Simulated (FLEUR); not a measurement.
Computed results, one entry a study.

### Collinear magnetic orders of HoHg with FLEUR

Symmetry: Pm-3m, No. 221, cubic system. Conventional cell: a = 3.646 Å, b = 3.646 Å, c = 3.646 Å, α = 90.00°, β = 90.00°, γ = 90.00°. Ho has 8 Hg at 3.16 Å nearest. Nearest to Hg lie 8 Ho at 3.16 Å. Farther neighbours are not listed.

```
Ho Hg
1.0
     3.64600    0.00000    0.00000
     0.00000    3.64600    0.00000
     0.00000    0.00000    3.64600
Ho Hg
1 1
Direct
  0.50000 0.50000 0.50000
  0.00000 0.00000 0.00000
```

| Item | Value |
| --- | --- |
| method | PBE with U = 4.3 eV, J = 0.7 eV on Ho f; all-electron FLAPW, Dirac cores, scalar-relativistic bands (and 1 further level or step) |
| program | FLEUR MaX-R8.1 |
| settings of one run | kmax 3.6 1/bohr, gmax 10.8 1/bohr, muffin tin radii Ho: 2.8, Hg: 2.8 bohr, lmax Ho: [10, 8], Hg: [10, 8], hist occupations, smearing width 0.08 eV, mixer Anderson, mixing 0.05, max iterations 130, stop 0.0001 me/bohr³, collinear spin, 8×8×8 k-mesh, double counting FLL, mesh matched on, seeded occupations whole cubic f orbitals, Hund's first rule, starting moments 4 0 μB |
| cost | 6 runs, 16 min in all on 4 MPI ranks of Intel Xeon Platinum 8488C (Sapphire Rapids), shared host (the runs of this entry) |
| notes | The run is spin-polarised, with a total moment of 4.11 μB a cell. Known weakness: open f shell state may not be lowest. The f shell was seeded by Hund’s rules, so the run need not end in the lowest state; crystal-field states that mix several m can carry less. This is the lowest of 5 finished starts, no proof of the ground state. |
| lowest state found | ferromagnetic (initial ferro +) |
| largest site spin moment | 3.98 μB |
| next finished state | antiferromagnetic, 5.18 meV a seeded atom higher |
| spinless run over the lowest (under a U no clean measure of the moments) | 5266 meV a seeded atom |
| orbital moment on the atom of largest spin, along its spin (spin–orbit run) | 5.81 μB |
| spin plus orbital moment | Ho 9.53 μB |

The lowest state found is ferromagnetic, reached from the start ferro +, with moments up to 3.98 μB. The next finished state costs 5.2 meV a seeded atom.

[Logs and program files are shortened in this print: banners, set-up blocks, solver, clock and traceback lines can be left out without a mark of their own.]

[Logs are printed without paths, hosts, clocks, repeated set-up lines and the standing remarks that a program may print on its own settings, such as how far it seeks lower states.]

[Hosts, paths, dates, database ids (printed as entryN), source tags and the programs' standing remarks are cut or masked in the printed files.]

[Where a cell is said to come from a database of computed structures, the database is the Materials Project.]
